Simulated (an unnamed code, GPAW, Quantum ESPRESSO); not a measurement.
# Bands by layer and vacuum level of monolayer T-VS2, part 4 of 8

Aim: the bands that angle-resolved photoemission would see on monolayer T-VS2, and the vacuum level.

unnamed code, Quantum ESPRESSO 7.5 and GPAW 26.7.0; DFT, PBEsol, plane-wave PAW, default files, scalar-relativistic (the session's first sound run).

So far. Step 3 (Bands by layer): The largest force component on a free atom is 0.047 eV/Å, a little over the usual target of 0.03 eV/Å. At the Fermi level the DOS is 1.95 states/eV a cell, and on the broadened curves V 3d holds 75 % of the total there. Step 4 (With spin–orbit coupling): Of the bands kept, 4 cross the Fermi level on this path (spinor bands, one electron each).

### 5. The same cell in Quantum ESPRESSO

This step: DFT, PBEsol, plane waves, ultrasoft GBRV pseudopotentials, scalar-relativistic (Quantum ESPRESSO 7.5).

The main run's cell is run in Quantum ESPRESSO, with other potentials, to see which digits hang on the program.

File scf.in:

```
&control
  calculation = 'scf'
  prefix = 'pes'
  outdir = './tmp'
  pseudo_dir = './pp'
  tprnfor = .true.
/
&system
  ibrav = 0
  nat = 3
  ntyp = 2
  ecutwfc = 40.0
  ecutrho = 200.0
  occupations = 'smearing'
  nbnd = 21
  smearing = 'fd'
  degauss = 0.00367
  nspin = 2
  starting_magnetization(2) = 0.154
/
&electrons
  conv_thr = 3e-09
  mixing_beta = 0.3
  electron_maxstep = 120
  mixing_mode = 'local-TF'
/
ATOMIC_SPECIES
S 32.0600 s_pbesol_v1.4.uspp.F.UPF
V 50.9415 v_pbesol_v1.4.uspp.F.UPF
CELL_PARAMETERS angstrom
 3.268549883 0.000000000 0.000000000
 -1.634274942 2.830647232 0.000000000
 0.000000000 0.000000000 17.846142240
ATOMIC_POSITIONS crystal
S 0.333333333 0.666666667 0.579028046
V 0.666666667 0.333333333 0.500000000
S -0.000000000 -0.000000000 0.420971954
K_POINTS automatic
12 12 1 0 0 0
```

Run with:

```sh
> OMP_NUM_THREADS=1 mpirun -n 4 pw.x -nk 4 -in scf.in > scf.out
```

The log of the run:

```text
Program PWSCF v.7.5 starts

     This program is part of the open-source Quantum ESPRESSO suite
     for quantum simulation of materials; please cite
         "P. Giannozzi et al., J. Phys.:Condens. Matter 21 395502 (2009);
         "P. Giannozzi et al., J. Phys.:Condens. Matter 29 465901 (2017);
         "P. Giannozzi et al., J. Chem. Phys. 152 154105 (2020);
          URL
     in publications or presentations arising from this work. More details at

     Parallel version (MPI & OpenMP), running on       4 processor cores
     Number of MPI processes:                 4
     Threads/MPI process:                     1

     MPI processes distributed on     1 nodes
     6821 MiB available memory on the printing compute node when the environment starts

     Current dimensions of program PWSCF are:
     Max number of different atomic species (ntypx) = 10
     Max number of k-points (npk) =  40000
     Max angular momentum in pseudopotentials (lmaxx) =  4
     Message from routine setup:
     using ibrav=0 with symmetry is DISCOURAGED, use correct ibrav instead

     K-points division:     npool     =       4
     Subspace diagonalization in iterative solution of the eigenvalue problem:
     a serial algorithm will be used

     G-vector sticks info
     --------------------
     sticks:   dense  smooth     PW     G-vecs:    dense   smooth      PW
     Sum         517     421    121                53095    38199    6387

     Using Slab Decomposition

     bravais-lattice index     =            0
     lattice parameter (alat)  =       6.1767  a.u.
     unit-cell volume          =    1114.2479 (a.u.)^3
     number of atoms/cell      =            3
     number of atomic types    =            2
     number of electrons       =        25.00
     number of Kohn-Sham states=           21
     kinetic-energy cutoff     =      40.0000  Ry
     charge density cutoff     =     200.0000  Ry
     scf convergence threshold =      3.0E-09
     mixing beta               =       0.3000
     number of iterations used =            8  local-TF  mixing
     Exchange-correlation= SLA  PW   PSX  PSC
                           (   1   4  10   8   0   0   0)

     celldm(1)=   6.176664  celldm(2)=   0.000000  celldm(3)=   0.000000
     celldm(4)=   0.000000  celldm(5)=   0.000000  celldm(6)=   0.000000

     crystal axes: (cart. coord. in units of alat)
               a(1) = (   1.000000   0.000000   0.000000 )
               a(2) = (  -0.500000   0.866025   0.000000 )
               a(3) = (   0.000000   0.000000   5.459957 )

     reciprocal axes: (cart. coord. in units 2 pi/alat)
               b(1) = (  1.000000  0.577350 -0.000000 )
               b(2) = (  0.000000  1.154701  0.000000 )
               b(3) = (  0.000000 -0.000000  0.183152 )

     PseudoPot. # 1 for S  read from file:
     ./pp/s_pbesol_v1.4.uspp.F.UPF
     Pseudo is Ultrasoft + core correction, Zval =  6.0
     Generated by new atomic code, or converted to UPF format
     Using radial grid of  907 points,  6 beta functions with:
                l(1) =   0
                l(2) =   0
                l(3) =   1
                l(4) =   1
                l(5) =   2
                l(6) =   2
     Q(r) pseudized with  8 coefficients,  rinner =    1.300   1.300   1.300
                                                       1.300   1.300

     PseudoPot. # 2 for V  read from file:
     ./pp/v_pbesol_v1.4.uspp.F.UPF
     Pseudo is Ultrasoft + core correction, Zval = 13.0
     Generated by new atomic code, or converted to UPF format
     Using radial grid of  853 points,  6 beta functions with:
                l(1) =   0
                l(2) =   0
                l(3) =   1
                l(4) =   1
                l(5) =   2
                l(6) =   2
     Q(r) pseudized with  8 coefficients,  rinner =    1.100   1.100   1.100
                                                       1.100   1.100

     atomic species   valence    mass     pseudopotential
     S                 6.00    32.06000     S ( 1.00)
     V                13.00    50.94150     V ( 1.00)

     Starting magnetic structure
     atomic species   magnetization
     S               0.000
     V               0.154

     12 Sym. Ops., with inversion, found ( 6 have fractional translation)

   Cartesian axes

     site n.     atom                  positions (alat units)
         1        S      tau(   1) = (  -0.0000000   0.5773503   3.1614683  )
         2        V      tau(   2) = (   0.5000000   0.2886751   2.7299786  )
         3        S      tau(   3) = (   0.0000000   0.0000000   2.2984888  )

     number of k points=    19  Fermi-Dirac smearing, width (Ry)=  0.0037
                       cart. coord. in units 2pi/alat
        k(    1) = (   0.0000000   0.0000000   0.0000000), wk =   0.0069444
        k(    2) = (   0.0000000   0.0962250   0.0000000), wk =   0.0416667
        k(    3) = (   0.0000000   0.1924501   0.0000000), wk =   0.0416667
        k(    4) = (   0.0000000   0.2886751   0.0000000), wk =   0.0416667
        k(    5) = (   0.0000000   0.3849002   0.0000000), wk =   0.0416667
        k(    6) = (   0.0000000   0.4811252   0.0000000), wk =   0.0416667
        k(    7) = (   0.0000000  -0.5773503   0.0000000), wk =   0.0208333
        k(    8) = (   0.0833333   0.1443376   0.0000000), wk =   0.0416667
        k(    9) = (   0.0833333   0.2405626   0.0000000), wk =   0.0833333
        k(   10) = (   0.0833333   0.3367877   0.0000000), wk =   0.0833333
        k(   11) = (   0.0833333   0.4330127   0.0000000), wk =   0.0833333
        k(   12) = (   0.0833333   0.5292377   0.0000000), wk =   0.0833333
        k(   13) = (   0.1666667   0.2886751   0.0000000), wk =   0.0416667
        k(   14) = (   0.1666667   0.3849002   0.0000000), wk =   0.0833333
        k(   15) = (   0.1666667   0.4811252   0.0000000), wk =   0.0833333
        k(   16) = (   0.1666667   0.5773503   0.0000000), wk =   0.0416667
        k(   17) = (   0.2500000   0.4330127   0.0000000), wk =   0.0416667
        k(   18) = (   0.2500000   0.5292377   0.0000000), wk =   0.0833333
        k(   19) = (   0.3333333   0.5773503   0.0000000), wk =   0.0138889

     Dense  grid:    53095 G-vectors     FFT dimensions: (  27,  27, 160)

     Smooth grid:    38199 G-vectors     FFT dimensions: (  27,  27, 135)

     Generating pointlists ...
     new r_m :   0.2973 (alat units)  1.8364 (a.u.) for type    1
     new r_m :   0.2973 (alat units)  1.8364 (a.u.) for type    2
[...]
negative rho (up, down):  9.132E-04 1.603E-03

     total energy              =    -193.19942024 Ry
     estimated scf accuracy    <          3.8E-09 Ry

     total magnetization       =     0.60 Bohr mag/cell
     absolute magnetization    =     0.77 Bohr mag/cell

     iteration # 22     ecut=    40.00 Ry     beta= 0.30
     Davidson diagonalization with overlap
     ethr =  1.51E-11,  avg # of iterations =  4.7

     negative rho (up, down):  9.179E-04 1.604E-03

     total energy              =    -193.19942058 Ry
     estimated scf accuracy    <          5.5E-09 Ry

     total magnetization       =     0.61 Bohr mag/cell
     absolute magnetization    =     0.78 Bohr mag/cell

     iteration # 23     ecut=    40.00 Ry     beta= 0.30
     Davidson diagonalization with overlap
     ethr =  1.51E-11,  avg # of iterations =  3.9

     negative rho (up, down):  9.180E-04 1.605E-03

     Magnetic moment per site  (integrated on atomic sphere of radius R)
     atom   1 (R=0.297)  charge=  3.9509  magn= -0.0265
     atom   2 (R=0.297)  charge= 10.6682  magn=  0.5468
     atom   3 (R=0.297)  charge=  3.9509  magn= -0.0265

     End of self-consistent calculation

 ------ SPIN UP ------------

          k = 0.0000 0.0000 0.0000 (  4771 PWs)   bands (ev):

   -65.9445 -39.8853 -39.8853 -39.8209 -15.2549 -13.8882  -6.3068  -4.1821
    -4.1821  -2.7963  -1.5511  -1.5511  -0.9078  -0.8195  -0.8195   2.2426
     2.2426   3.9936   4.3317   4.9798   5.4489

          k = 0.0000 0.0962 0.0000 (  4775 PWs)   bands (ev):

   -65.9438 -39.8928 -39.8870 -39.8195 -15.1603 -13.8465  -6.2027  -4.4654
    -4.1467  -2.5704  -2.0395  -1.8443  -1.1773  -0.5730  -0.4873   1.8809
     2.1575   4.1374   4.4619   5.1328   5.8941

          k = 0.0000 0.1925 0.0000 (  4751 PWs)   bands (ev):

   -65.9418 -39.9133 -39.8918 -39.8157 -14.8876 -13.7296  -5.9052  -4.9808
    -4.0651  -3.1749  -2.2714  -2.2713  -1.3423  -0.2979  -0.2569   1.3355
     2.0072   4.5321   4.8323   5.5388   6.5893

          k = 0.0000 0.2887 0.0000 (  4751 PWs)   bands (ev):

   -65.9391 -39.9412 -39.8984 -39.8105 -14.4731 -13.5619  -5.5569  -5.3879
    -4.3889  -4.0113  -2.5530  -2.3568  -1.5569  -0.2472  -0.1379   1.2895
     1.9525   5.1104   5.3673   6.1144   6.5288

          k = 0.0000 0.3849 0.0000 (  4749 PWs)   bands (ev):

   -65.9364 -39.9690 -39.9049 -39.8053 -13.9900 -13.3843  -6.0444  -5.4060
    -4.8409  -4.0516  -2.8276  -2.6115  -1.7166  -0.3723  -0.0798   1.7240
     1.9993   5.2609   6.0793   6.3400   6.4829

          k = 0.0000 0.4811 0.0000 (  4760 PWs)   bands (ev):

   -65.9345 -39.9892 -39.9097 -39.8015 -13.5689 -13.2482  -6.7141  -5.6902
    -4.5111  -4.1360  -3.2220  -2.5406  -1.8138  -0.5238  -0.0690   2.0606
     2.1945   5.0005   5.5819   6.6666   7.0047

          k = 0.0000-0.5774 0.0000 (  4768 PWs)   bands (ev):

   -65.9337 -39.9966 -39.9114 -39.8001 -13.3924 -13.1986  -7.0072  -5.7425
    -4.4390  -4.1748  -3.2984  -2.4948  -1.8565  -0.5884  -0.0809   2.0852
     2.3788   5.0640   5.1821   6.5464   7.2018

          k = 0.0833 0.1443 0.0000 (  4741 PWs)   bands (ev):

   -65.9424 -39.9064 -39.8907 -39.8169 -14.9765 -13.7672  -6.0010  -4.8329
    -4.1066  -2.7033  -2.4662  -2.2135  -1.2208  -0.3953  -0.2940   1.5549
     1.9217   4.4063   4.7126   5.4114   6.4751

          k = 0.0833 0.2406 0.0000 (  4744 PWs)   bands (ev):

[...]
1.7310   4.9059   5.1748   5.9125   7.0554

          k = 0.0833 0.3368 0.0000 (  4761 PWs)   bands (ev):

[...]
1.8902   5.4801   5.7519   6.5273   6.8528

          k = 0.0833 0.4330 0.0000 (  4768 PWs)   bands (ev):

[...]
2.1569   5.3679   6.2345   6.6125   6.9060

          k = 0.0833 0.5292 0.0000 (  4766 PWs)   bands (ev):

[...]
2.3146   5.2906   5.6194   6.9074   7.3406

          k = 0.1667 0.2887 0.0000 (  4766 PWs)   bands (ev):

[...]
1.7970   5.5039   5.6536   6.4937   7.3559

          k = 0.1667 0.3849 0.0000 (  4762 PWs)   bands (ev):

[...]
2.1095   5.8786   6.2850   7.0471   7.2950

          k = 0.1667 0.4811 0.0000 (  4769 PWs)   bands (ev):

[...]
2.2157   5.7668   6.4083   7.1651   7.8239

          k = 0.1667 0.5774 0.0000 (  4752 PWs)   bands (ev):

[...]
2.1722   5.8618   6.0348   7.5917   7.8515

          k = 0.2500 0.4330 0.0000 (  4748 PWs)   bands (ev):

[...]
------ SPIN DOWN ----------

[...]
k = 0.0000-0.5774 0.0000 (  4768 PWs)   bands (ev):

[...]
k = 0.0833 0.5292 0.0000 (  4766 PWs)   bands (ev):

[...]
2.6111   5.3666   5.6944   6.9751   7.4502

          k = 0.1667 0.2887 0.0000 (  4766 PWs)   bands (ev):

[...]
2.0582   5.5208   5.6924   6.4991   7.4046

          k = 0.1667 0.3849 0.0000 (  4762 PWs)   bands (ev):

[...]
2.3901   5.9437   6.3093   7.0980   7.3618

          k = 0.1667 0.4811 0.0000 (  4769 PWs)   bands (ev):

[...]
2.5058   5.8518   6.4912   7.2046   7.8734

          k = 0.1667 0.5774 0.0000 (  4752 PWs)   bands (ev):

   -65.3027 -39.3936 -39.3332 -39.1302 -13.2828 -13.1784  -6.5782  -5.6983
    -4.3918  -4.1941  -3.6761  -3.3716  -0.6027   0.1253   0.3973   1.6968
     2.4646   5.9762   6.0924   7.6461   7.9058

          k = 0.2500 0.4330 0.0000 (  4748 PWs)   bands (ev):

   -65.3033 -39.3815 -39.3372 -39.1315 -13.4487 -13.2188  -5.9224  -5.7848
    -4.5570  -4.1152  -4.1098  -3.1793  -0.3113   0.0862   0.2988   1.3636
     2.4552   6.2695   6.4823   7.3832   7.8429

          k = 0.2500 0.5292 0.0000 (  4756 PWs)   bands (ev):

   -65.3023 -39.3825 -39.3492 -39.1295 -13.2120 -13.1506  -6.1545  -5.7311
    -4.9693  -4.2101  -3.8331  -3.5349  -0.2609   0.1787   0.2678   1.5256
     2.2442   6.2823   6.6696   7.2676   8.6987

          k = 0.3333 0.5774 0.0000 (  4776 PWs)   bands (ev):

   -65.3019 -39.3682 -39.3682 -39.1287 -13.1255 -13.1255  -5.7485  -5.7485
    -5.6061  -4.1740  -3.7513  -3.7513  -0.1346   0.2102   0.2102   1.8156
     1.8156   6.3069   7.1412   7.1412   8.2886

     the Fermi energy is    -1.0183 ev

!    total energy              =    -193.19942077 Ry
     estimated scf accuracy    <          2.2E-11 Ry
     smearing contrib. (-TS)   =      -0.00120118 Ry
     internal energy E=F+TS    =    -193.19821958 Ry

     The total energy is F=E-TS. E is the sum of the following terms:
     one-electron contribution =    -895.20374623 Ry
     hartree contribution      =     447.59219931 Ry
     xc contribution           =     -36.08171036 Ry
     ewald contribution        =     290.49503769 Ry

     total magnetization       =     0.60 Bohr mag/cell
     absolute magnetization    =     0.77 Bohr mag/cell

     convergence has been achieved in  23 iterations

     negative rho (up, down):  9.180E-04 1.605E-03

     Forces acting on atoms (cartesian axes, Ry/au):

     atom    1 type  1   force =     0.00000000    0.00000000    0.00154084
     atom    2 type  2   force =     0.00000000    0.00000000    0.00000000
     atom    3 type  1   force =     0.00000000    0.00000000   -0.00154084

     Total force =     0.002179     Total SCF correction =     0.000006

     XML data file, charge density, pseudopotentials, collected wavefunctions

     Called by init_run:

     Called by electrons:

     Called by c_bands:

     Called by *egterg:

     Called by h_psi:

     General routines

     Parallel routines

=------------------------------------------------------------------------------=
   JOB DONE.
=------------------------------------------------------------------------------=
```

Numbers from this step:

```yaml
free_energy: -2628.6120 eV
fermi_energy: -1.018 eV
absolute_magnetization: 0.77 μB
magnetization: 0.6 μB
site_moments: -0.0265, 0.5468, -0.0265 μB
```

The cell carries a net spin moment of 0.60 μB and an absolute one of 0.77 μB.

### 6. Quantum ESPRESSO: planar potential

pp.x writes the bare plus Hartree potential and average.x takes its planar mean, whose flat part in the vacuum is the vacuum level.

File pp.in:

```
&inputpp
  prefix = 'pes'
  outdir = './tmp'
  filplot = 'v.dat'
  plot_num = 11
/
```

File average.in:

```
1
v.dat
1.0
400
3
3.779
```

Run with:

```sh
> OMP_NUM_THREADS=1 pp.x -in pp.in > pp.out
> OMP_NUM_THREADS=1 average.x < average.in > average.out
```

The log of the run:

```text
[banner, memory and clock lines left out]
Program POST-PROC v.7.5 starts

          URL

     ./tmp/pes.save/

     IMPORTANT: XC functional enforced from input :
     Exchange-correlation= PBESOL
                           (   1   4  10   8   0   0   0)
     Any further DFT definition will be discarded
     Please, verify this is what you really want

     G-vector sticks info

     negative rho (up, down):  9.180E-04 1.605E-03

     Calling punch_plot, plot_num =  11
     Writing data to file  v.dat
     Message from routine chdens:
     namelist plot not found or invalid, exiting
```

Numbers from this step:

| Property | Result |
| --- | --- |
| work function, upper face | 5.615 eV |
| work function, lower face | 5.615 eV |

From the Fermi level. Planar mean, electrostatic potential against z:

| z (Å) | planar mean, electrostatic potential (eV) |
| --- | --- |
| 0.0 | 5.62 |
| 0.5 | 5.62 |
| 1.0 | 5.62 |
| 1.5 | 5.62 |
| 2.0 | 5.62 |
| 2.5 | 5.62 |
| 3.0 | 5.62 |
| 3.5 | 5.62 |
| 4.0 | 5.61 |
| 4.5 | 5.61 |
| 5.0 | 5.60 |
| 5.5 | 5.53 |
| 6.0 | 5.22 |
| 6.5 | 3.65 |
| 7.0 | -3.56 |
| 7.5 | -12.8 |
| 8.0 | -7.56 |
| 8.5 | -9.56 |
| 9.0 | -14.4 |
| 9.5 | -7.19 |
| 10.0 | -10.00 |
| 10.5 | -11.3 |
| 11.0 | -0.215 |
| 11.5 | 4.41 |
| 12.0 | 5.37 |
| 12.5 | 5.57 |
| 13.0 | 5.60 |
| 13.5 | 5.61 |
| 14.0 | 5.61 |
| 14.5 | 5.62 |
| 15.0 | 5.62 |
| 15.5 | 5.62 |
| 16.0 | 5.62 |
| 16.5 | 5.62 |
| 17.0 | 5.62 |
| 17.5 | 5.62 |

(Part 4 of 8 ends here.)

[Logs are printed without paths, hosts, clocks, repeated set-up lines and the standing remarks that a program may print on its own settings, such as how far it seeks lower states.]

[Hosts, paths, dates, database ids (printed as entryN), source tags and the programs' standing remarks are cut or masked in the printed files.]

[Maps of the electrostatic potential energy from the unnamed code leave out the sawtooth potential of an applied field or a dipole correction, so their vacuum need not be flat; work functions include it.]
